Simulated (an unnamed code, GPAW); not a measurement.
# SnPbSe2 (model structure) sheet: optical absorption

Wanted: the polarisability per area and the absorbance of a SnPbSe2 (model structure) sheet. The structure is a model built here, which may or may not match a known phase. The cell is first relaxed with the unnamed code.

Method: DFT, revPBE, plane-wave PAW (GPAW data sets), scalar-relativistic, RPA, optical limit, in GPAW 26.7.0.

### Step 1. Set-up

The cell holds 4 atoms: 1 Pb, 1 Sn and 2 Se. Cell: a = 4.896 Å, b = 4.145 Å, c = 29.892 Å, α = 90.0°, β = 90.0°, γ = 90.0°. All Ge replaced by Pb in a single layer of SnGeSe2. Vacuum lies along c. The height across the vacuum is the one that the program set for its solve, not the one typed.

### Step 2. Relaxation

Spectra hang on bond lengths, so the cell is first brought to its minimum.

This step: DFT, revPBE, plane-wave PAW, default files, scalar-relativistic, relaxation (unnamed code).

Input file input.yaml:

```yaml
crystal:
  lattice:
    - [4.89636634, 0.0, 0.0]
    - [0.0, 4.14531651, 0.0]
    - [0.0, 0.0, 18.90971978]
  atoms:
    - { symbol: Pb, position: [0.48898564, 0.5, 0.58054502] }
    - { symbol: Sn, position: [0.0, 0.0, 0.41945498] }
    - { symbol: Se, position: [0.13241914, 0.0, 0.57037869] }
    - { symbol: Se, position: [0.6019789, 0.5, 0.44323649] }
  periodic: [true, true, false]
kpoints:
  mp_grid: { grid: [5, 6, 1] }
scf:
  occupations: { method: fermi_dirac, width: 0.05 }
hamiltonian:
  xc: revpbe
output:
  forces: true
  stress: true
relax:
  f_tol: 0.02
  max_steps: 50
  cell: {}
```

The run is started by

```
$ dft run input.yaml --threads 1 --pin off --max-ram 4096MiB --backend cpu --events-out ev --progress --plain --runs-dir out
```

Numbers of over 12 decimals in the logs are rounded to 6 here.

The program printed:

```text
Warning: crystal.periodic: the lattice vector that does not repeat stood 0.000° off the slab's normal, 18.910 Å along it as the deck builds it. The run solves the slab on a vector along the normal, 29.892 Å long, with every atom where it was (on the deck's vector they left 15.86 Å outside them, and the widest stretch free of ions among them is 2.40 Å). A fractional position that the run reports is one of the run's ce [...]
crystal.periodic: the lattice vector that does not repeat stood 0.000° off the slab's normal, 18.910 Å along it as the deck builds it. The run solves the slab on a vector along the normal, 29.892 Å long, with every atom where it was (on the deck's vector they left 15.86 Å outside them, and the widest stretch free of ions among them is 2.40 Å). A fractional position that the run reports is one of the run's cell, which [...]
Engine: dft, aarch64-unknown-linux-gnu
Pseudopotentials: kind: paw
Pseudopotential: Pb, paw, valence charge 14, recommended cutoff 420 eV (normal), Pb.paw
Pseudopotential: Sn, paw, valence charge 14, recommended cutoff 420 eV (normal), Sn.paw
Pseudopotential: Se, paw, valence charge 16, recommended cutoff 420 eV (normal), Se.paw
Functional definition: revPBE
  parameter kappa = 1.245
  parameter beta = 0.066725
  exchange = pbe_x(kappa = kappa, mu = beta*pi^2/3)
  correlation = pbe_c(beta = beta)
Crystal: 4 atoms, lattice volume = 606.724 Å³
Basis set: ecut = 420 eV, 11835 PW (Γ), exchange–correlation on 72×60×400 points (8 copies of the dense FFT grid, shifted against one another)
Bands: 36, of which v1, the nominal top of the filled ones, is band 30 counted from 1 (29 counted from 0)
Symmetry: 2 space group operations
Space group: Pm (ITA 6), of the structure as read, at distance tolerance 8.5e-5 Å
k-points: 12 of 30 (time reversal used)
Non-local potential: Pb, projectors of the file, l = 0: 2, l = 1: 2, l = 2: 2, l = 3: 2
Non-local potential: Sn, projectors of the file, l = 0: 2, l = 1: 2, l = 2: 2, l = 3: 2
Non-local potential: Se, projectors of the file, l = 0: 2, l = 1: 2, l = 2: 3, l = 3: 1
PAW form: soft (Blöchl's): semilocal exchange-correlation on the pseudo side does not see the compensation charge
PAW frozen core: Pb, regenerated for the run's functional, and the local potential with it (the file was generated under x = pbe(κ = 0.804, μ = 0.219515), c = pbe(β = 0.066725))
PAW frozen core: Sn, regenerated for the run's functional, and the local potential with it (the file was generated under x = pbe(κ = 0.804, μ = 0.219515), c = pbe(β = 0.066725))
PAW frozen core: Se, regenerated for the run's functional, and the local potential with it (the file was generated under x = pbe(κ = 0.804, μ = 0.219515), c = pbe(β = 0.066725))
PAW one-centre angular grid: Pb, 590 points (default); XC on 64 Gauss nodes
PAW one-centre angular grid: Sn, 590 points (default); XC on 64 Gauss nodes
PAW one-centre angular grid: Se, 590 points (default); XC on 64 Gauss nodes
Initial density: superposition of atomic densities (neutral atoms: chi_scale 0, normalization atom), corrected by the library's trained network
Initial wavefunctions: pseudopotential atomic-orbital guess
Functional: x = revpbe(κ = 1.245, μ = 0.219515), c = pbe(β = 0.066725)
SCF iter   1: F=—  HF=-28895.845755 eV  |F-HF|=—  |Δ(HF+E_count)|=         —  Δρ=1.20e-3  dr2=1.63e-2  ethr=1.77e-3  ⟨swp⟩=11.2  Hψ=2360  notcnv=0
preconditioner: auto → Resta (q_TF=auto, 1.855 Å⁻¹)  ε∞=1.5  [insulator: Δε(μ)=1.241 eV  Ē_g=12.072 eV  σ=0.050 eV  W_gap=1.00  n_scr=64 (ndim 8)  ℏωp=8.3 eV  f_vac=0.764  D(μ)=0.00/eV (n_scr^D=0)  ε∞_Penn≈1.5  vacuum switching on, ρ_ref=1.1e-2 e/Å³]
SCF iter   2: F=—  HF=-28895.845056 eV  |F-HF|=—  |Δ(HF+E_count)|=   6.98e-4  Δρ=6.46e-4  dr2=1.93e-2  ethr=2.71e-5  ⟨swp⟩=3.5  Hψ=1029  notcnv=0  defer=14
SCF iter   3: F=—  HF=-28895.843998 eV  |F-HF|=—  |Δ(HF+E_count)|=   1.06e-3  Δρ=4.27e-4  dr2=9.08e-3  ethr=2.71e-5  ⟨swp⟩=2.5  Hψ=554  notcnv=0  defer=14
SCF iter   4: F=—  HF=-28895.843354 eV  |F-HF|=—  |Δ(HF+E_count)|=   6.44e-4  Δρ=2.41e-4  dr2=7.91e-4  ethr=1.51e-5  ⟨swp⟩=2.6  Hψ=493  notcnv=0  defer=14
SCF iter   5: F=—  HF=-28895.843439 eV  |F-HF|=—  |Δ(HF+E_count)|=   8.49e-5  Δρ=1.02e-4  dr2=1.02e-4  ethr=1.32e-6  ⟨swp⟩=2.2  Hψ=556  notcnv=0  defer=14
SCF iter   6: F=—  HF=-28895.843483 eV  |F-HF|=—  |Δ(HF+E_count)|=   4.43e-5  Δρ=2.58e-5  dr2=4.40e-6  ethr=1.71e-7  ⟨swp⟩=2.8  Hψ=678  notcnv=0  defer=14
SCF iter   7: F=—  HF=-28895.843463 eV  |F-HF|=—  |Δ(HF+E_count)|=   2.00e-5  Δρ=7.39e-6  dr2=5.41e-7  ethr=7.34e-9  ⟨swp⟩=3.3  Hψ=829  notcnv=0  defer=14
SCF iter   8: F=-28895.843464 eV  HF=-28895.843464 eV  |F-HF|=7.15e-8  |Δ(HF+E_count)|=   4.38e-7  Δρ=2.65e-6  dr2=3.95e-8  ethr=1.67e-10  ⟨swp⟩=6.9  Hψ=1902  notcnv=0
SCF 1 converged in 8 iterations: F = -28895.843464 eV  dr2 = 3.95e-8
  greatest PAW one-centre occupation: 1.000 electrons in one spin orbital (limit 2), on the Se atom at site 2 (counted from 0), in its partial waves of l = 2
relax step   1: F+E_penalty+E_count = -28895.84346361 eV  Δ(F+E_penalty+E_count) = +0.000e0 eV  max|allowed force component| = 1.546e0 eV/Å  Δτ_max = 0.0000 Å  P = +1.651 N/m  Ω = 606.724 Å³  fix = [c, alpha, beta]  reactions: c +0.000 N/m; beta -0.000 N/m/rad  (8 SCF iters, dr2 threshold 1.00e-7 eV, accepted)
Crystal: 4 atoms, lattice volume = 611.440 Å³
Basis set: ecut = 420 eV, 11907 PW (Γ), exchange–correlation on 72×60×400 points (8 copies of the dense FFT grid, shifted against one another)
Initial density: handed on by an earlier stage of this run
Initial wavefunctions: those handed on with the density
iter 1 solved again at ethr=1.91e-3 eV; its pass at ethr=3.10e-3 eV (dr2=1.15e0 eV) is discarded
SCF iter   1: F=—  HF=-28896.329746 eV  |F-HF|=—  |Δ(HF+E_count)|=         —  Δρ=4.15e-3  dr2=1.15e0  ethr=1.91e-3  ⟨swp⟩=1.6  Hψ=2493  notcnv=0
preconditioner: auto → Resta (q_TF=auto, 1.853 Å⁻¹)  ε∞=1.5  [insulator: Δε(μ)=1.456 eV  Ē_g=11.878 eV  σ=0.050 eV  W_gap=1.00  n_scr=64 (ndim 8)  ℏωp=8.2 eV  f_vac=0.764  D(μ)=0.00/eV (n_scr^D=0)  ε∞_Penn≈1.5  vacuum switching on, ρ_ref=1.0e-2 e/Å³]
SCF iter   2: F=—  HF=-28896.597298 eV  |F-HF|=—  |Δ(HF+E_count)|=   2.68e-1  Δρ=6.47e-3  dr2=4.45e0  ethr=1.91e-3  ⟨swp⟩=5.8  Hψ=1252  notcnv=0  defer=13  recentre
preconditioner: auto → LDOS  [insulator: Δε(μ)=0.195 eV  Ē_g=7.878 eV  σ=0.050 eV  W_gap=0.73  n_scr=64 (ndim 8)  ℏωp=6.7 eV  f_vac=0.764  D(μ)=0.45/eV (n_scr^D=2)  ε∞_Penn≈1.7  β→1.0]
SCF iter   3: F=—  HF=-28896.192296 eV  |F-HF|=—  |Δ(HF+E_count)|=   4.05e-1  Δρ=2.00e-3  dr2=2.16e-1  ethr=1.91e-3  ⟨swp⟩=4.6  Hψ=776  notcnv=0  defer=9
[...]
relax step   4: F+E_penalty+E_count = -28896.24844064 eV  Δ(F+E_penalty+E_count) = -1.453e-2 eV  max|allowed force component| = 8.309e-2 eV/Å  Δτ_max = 0.0511 Å  P = +0.063 N/m  Ω = 616.997 Å³  energy of the carried Pulay correction = -2.311e-4 eV  fix = [c, alpha, beta]  reactions: c -0.000 N/m; beta +0.000 N/m/rad  (7 SCF iters, dr2 threshold 4.00e-7 eV, accepted)
[...]
relax step   5: F+E_penalty+E_count = -28896.25535577 eV  Δ(F+E_penalty+E_count) = -6.915e-3 eV  max|allowed force component| = 9.389e-2 eV/Å  Δτ_max = 0.0220 Å  P = -0.014 N/m  Ω = 615.982 Å³  energy of the carried Pulay correction = -2.085e-4 eV  fix = [c, alpha, beta]  reactions: c -0.000 N/m; beta +0.000 N/m/rad  (7 SCF iters, dr2 threshold 4.00e-7 eV, accepted)
[...]
relax step   6: F+E_penalty+E_count = -28896.27280039 eV  Δ(F+E_penalty+E_count) = -1.744e-2 eV  max|allowed force component| = 1.190e-1 eV/Å  Δτ_max = 0.0625 Å  P = -0.168 N/m  Ω = 607.218 Å³  energy of the carried Pulay correction = -1.119e-5 eV  fix = [c, alpha, beta]  reactions: c -0.000 N/m; beta +0.000 N/m/rad  (7 SCF iters, dr2 threshold 4.00e-7 eV, accepted)
[...]
relax step   7: F+E_penalty+E_count = -28896.28156252 eV  Δ(F+E_penalty+E_count) = -8.762e-3 eV  max|allowed force component| = 8.803e-2 eV/Å  Δτ_max = 0.0506 Å  P = +0.089 N/m  Ω = 593.764 Å³  energy of the carried Pulay correction = +2.973e-4 eV  fix = [c, alpha, beta]  reactions: c +0.000 N/m; beta -0.000 N/m/rad  (7 SCF iters, dr2 threshold 4.00e-7 eV, accepted)
[...]
relax step   8: F+E_penalty+E_count = -28896.28260816 eV  Δ(F+E_penalty+E_count) = -1.046e-3 eV  max|allowed force component| = 3.634e-2 eV/Å  Δτ_max = 0.0480 Å  P = -0.059 N/m  Ω = 593.775 Å³  energy of the carried Pulay correction = +2.970e-4 eV  fix = [c, alpha, beta]  reactions: c -0.000 N/m; beta +0.000 N/m/rad  (7 SCF iters, dr2 threshold 4.00e-7 eV, accepted)
[...]
relax step   9: F+E_penalty+E_count = -28896.28338336 eV  Δ(F+E_penalty+E_count) = -7.752e-4 eV  max|allowed force component| = 1.714e-2 eV/Å  Δτ_max = 0.0143 Å  P = -0.018 N/m  Ω = 592.477 Å³  energy of the carried Pulay correction = +3.271e-4 eV  fix = [c, alpha, beta]  reactions: c -0.000 N/m; beta +0.000 N/m/rad  (6 SCF iters, dr2 threshold 8.26e-8 eV, accepted)
Basis set: ecut = 420 eV, 11667 PW (Γ), exchange–correlation on 64×60×400 points (8 copies of the dense FFT grid, shifted against one another)
Initial wavefunctions: pseudopotential atomic-orbital guess (no wavefunctions were taken with the density)
iter 1 solved again at ethr=4.91e-7 eV; its pass at ethr=3.10e-3 eV (dr2=2.95e-4 eV) is discarded
SCF iter   1: F=—  HF=-28896.267921 eV  |F-HF|=—  |Δ(HF+E_count)|=         —  Δρ=2.13e-4  dr2=1.14e-5  ethr=4.91e-7  ⟨swp⟩=5.1  Hψ=3773  notcnv=0
preconditioner: auto → Resta (q_TF=auto, 1.863 Å⁻¹)  ε∞=1.5  [insulator: Δε(μ)=1.277 eV  Ē_g=12.123 eV  σ=0.050 eV  W_gap=1.00  n_scr=60 (ndim 8)  ℏωp=8.4 eV  f_vac=0.767  D(μ)=0.00/eV (n_scr^D=0)  ε∞_Penn≈1.5  vacuum switching on, ρ_ref=1.1e-2 e/Å³]
SCF iter   2: F=—  HF=-28896.278040 eV  |F-HF|=—  |Δ(HF+E_count)|=   1.01e-2  Δρ=1.07e-4  dr2=4.08e-6  ethr=1.91e-8  ⟨swp⟩=4.0  Hψ=925  notcnv=0
SCF iter   3: F=—  HF=-28896.281697 eV  |F-HF|=—  |Δ(HF+E_count)|=   3.66e-3  Δρ=5.24e-5  dr2=4.75e-6  ethr=6.80e-9  ⟨swp⟩=3.2  Hψ=699  notcnv=0
SCF iter   4: F=—  HF=-28896.282645 eV  |F-HF|=—  |Δ(HF+E_count)|=   9.48e-4  Δρ=3.12e-5  dr2=4.64e-6  ethr=6.80e-9  ⟨swp⟩=2.5  Hψ=560  notcnv=0  defer=1
SCF iter   5: F=—  HF=-28896.283089 eV  |F-HF|=—  |Δ(HF+E_count)|=   4.44e-4  Δρ=1.46e-5  dr2=1.54e-7  ethr=6.80e-9  ⟨swp⟩=2.5  Hψ=597  notcnv=0  defer=1
SCF iter   6: F=—  HF=-28896.283251 eV  |F-HF|=—  |Δ(HF+E_count)|=   1.62e-4  Δρ=3.46e-6  dr2=1.01e-8  ethr=2.57e-10  ⟨swp⟩=3.4  Hψ=726  notcnv=0  defer=1
SCF iter   7: F=—  HF=-28896.283267 eV  |F-HF|=—  |Δ(HF+E_count)|=   1.68e-5  Δρ=5.84e-7  dr2=1.73e-9  ethr=1.68e-11  ⟨swp⟩=3.7  Hψ=801  notcnv=0  defer=1
SCF iter   8: F=—  HF=-28896.283268 eV  |F-HF|=—  |Δ(HF+E_count)|=   1.02e-6  Δρ=1.40e-7  dr2=2.08e-10  ethr=2.88e-12  ⟨swp⟩=2.8  Hψ=717  notcnv=0  defer=1
SCF iter   9: F=—  HF=-28896.283269 eV  |F-HF|=—  |Δ(HF+E_count)|=   4.19e-8  Δρ=5.49e-8  dr2=2.91e-11  ethr=1.00e-12  ⟨swp⟩=2.6  Hψ=671  notcnv=0  defer=1
SCF iter  10: F=-28896.283269 eV  HF=-28896.283269 eV  |F-HF|=9.75e-10  |Δ(HF+E_count)|=   7.97e-9  Δρ=1.60e-8  dr2=2.33e-12  ethr=1.00e-12  ⟨swp⟩=9.3  Hψ=2347  notcnv=0
SCF 10 converged in 10 iterations: F = -28896.283269 eV  dr2 = 2.33e-12
relax step  10: F+E_penalty+E_count = -28896.28326851 eV  Δ(F+E_penalty+E_count) = +1.148e-4 eV  max|allowed force component| = 1.717e-2 eV/Å  Δτ_max = 0.0000 Å  P = -0.021 N/m  Ω = 592.477 Å³  fix = [c, alpha, beta]  reactions: c -0.000 N/m; beta +0.000 N/m/rad  stress off target by 3.31e-2 N/m on what of the cell is left free  SCF on the basis re-selected at this cell (its energy is not comparable with the rows above)  (10 SCF iters)
basis re-selected at this cell: Δ(F+E_penalty+E_count) = +1.148e-4 eV, ΔP = -0.003 N/m vs the last step (what re-selecting the basis moved, of the pressure what is left beyond the Pulay correction that the steps carried, after the strain that the cell walked since its last selection, with what the two solves' SCF thresholds leave and, on support functions, any second-order correction that the steps lacked; it is no measure of the basis error at this ecutwfc). The dense FFT grid was sized anew with the basis: this SCF ran on 32×30×200 points, the steps before it on 36×30×200, so part of this shift can come from that change (see relax.cell in the input reference). [rest of the remark cut]
SCF converged after 10 iterations
Free energy (F): -28896.283269 eV
Harris-Foulkes:  -28896.283269 eV  (|F-HF|=9.75e-10)
Internal energy: -28896.283268 eV  (E = F + TS)
E sigma→0 (E₀):  -28896.283268 eV
Entropy (-TS):   -0.000001 eV (-0.000 meV/atom)
Fermi energy:    -3.741591 eV
--- Per-component energies (eV) ---
  E_band       = -1676.834260
  E_kinetic    = 706.688347
  E_local      = -102232.343958  (includes V_loc(G=0)·N_el)
  E_nonlocal   = -877.599747
  E_hartree    = 50695.107791
  E_xc         = -812.407814
  E_vxc        = -422.669827  (∫ρ·V_xc dr)
  E_paw        = -18383.976690  (= ΣΔE_a)
  E_vpaw       = -241.123448  (= ΣTr[D̂ρ^β])
  E_aug_tail   = -0.001129  (compensation charges beyond the density's cutoff)
  E_ewald      = 42008.570436
  E_core_change = -0.320504  (= ΣΔE_core)
  E_smearing   = -0.000001  (= −TS)
  E_closure    = 0.000000  (closes the sum)
  Σ components = -28896.283269   (vs F -28896.283269, Δ=0.00e0)
--- Forces (eV/Å), atoms counted from 1 ---
  atom   1  Pb    -0.00057784     0.00000000     0.01112721
  atom   2  Sn    -0.00875070     0.00000000     0.00555020
  atom   3  Se     0.00051131     0.00000000     0.00049556
  atom   4  Se     0.00881727     0.00000000    -0.01717302
  max |Σ_I F_I| component: 4.26e-8 eV/Å
--- 2D stress c σ (N/m, compression-positive) ---
       -0.033076      -0.000000      -0.000000
       -0.000000      -0.008251       0.000000
       -0.000000       0.000000      -0.000000
  P = ½ c Tr σ = -0.0207 N/m
--- Relaxed structure (9 steps of the walk, 9 accepted, 1 SCFs on fresh bases) ---
  F+E_penalty+E_count = -28896.28326851 eV   max|allowed force component| = 1.717e-2 eV/Å   (the final SCF, on the basis selected at the relaxed cell)
  cell:  # Å, volume = 592.4766 Å³
    - [4.524105, 0, 0]
    - [0, 4.381055, 0]
    - [0, 0, 29.892335]
  atoms:
    - { symbol: Pb, position: [0.535768, 0.500000, 0.365359] }
    - { symbol: Sn, position: [0.017718, 0, 0.272493] }
    - { symbol: Se, position: [0.076054, 0, 0.364400] }
    - { symbol: Se, position: [0.593843, 0.500000, 0.271549] }
```

Elapsed: 3.7 min, on 1 thread of Arm Neoverse V1, shared host; peak memory 0.72 GiB.

With the open boundary the program solves in a cell lengthened to 29.9 Å along the normal; volumes below are of that cell.

Step by step:

```csv
step,energy less that of the first step (eV),largest force component (eV/Å),volume (Å³)
1,0.0000,1.5461,606.72
2,-0.3230,0.6344,611.44
3,-0.3904,0.1488,615.81
4,-0.4050,0.0831,617.00
5,-0.4119,0.0939,615.98
6,-0.4293,0.1190,607.22
7,-0.4381,0.0880,593.76
8,-0.4391,0.0363,593.78
9,-0.4399,0.0171,592.48
10*,-0.4398,0.0172,592.48
```

Relaxation steps marked * repeat the geometry before them on a plane-wave basis chosen anew for their cell, so energy and pressure can jump there.

Forces are held to the 2 operations that the run works with; a distortion that breaks them can't arise in this run.

```csv
cell as run,before,after,change
a (Å),4.896,4.524,-7.6 %
b (Å),4.145,4.381,+5.7 %
```

The atoms that moved most (Å, along periodic axes as changes of fractional coordinates times the final cell, across vacuum about the mean position):

```csv
atom,dx,dy,dz,length
Se3,-0.255,0.000,0.107,0.277
Se4,-0.037,0.000,-0.264,0.267
Sn2,0.080,0.000,0.214,0.228
Pb1,0.212,0.000,-0.057,0.219
```

The relaxed structure:

```xyz
4
Lattice="4.5241 0.0000 0.0000 0.0000 4.3811 0.0000 0.0000 0.0000 29.8923" Properties=species:S:1:pos:R:3
Pb    2.4239    2.1905   10.9214
Sn    0.0802    0.0000    8.1455
Se    0.3441    0.0000   10.8928
Se    2.6866    2.1905    8.1172
```

The relaxation ends with a largest force component of 0.017 eV/Å.

(Part 1 of 2 ends here.)

[Machine, clock and banner lines and Python warnings are left out of the logs.]

[Logs are printed without paths, hosts, clocks, repeated set-up lines and the standing remarks that a program may print on its own settings, such as how far it seeks lower states.]

[Hosts, paths, dates, database ids (printed as entryN), source tags and the programs' standing remarks are cut or masked in the printed files.]
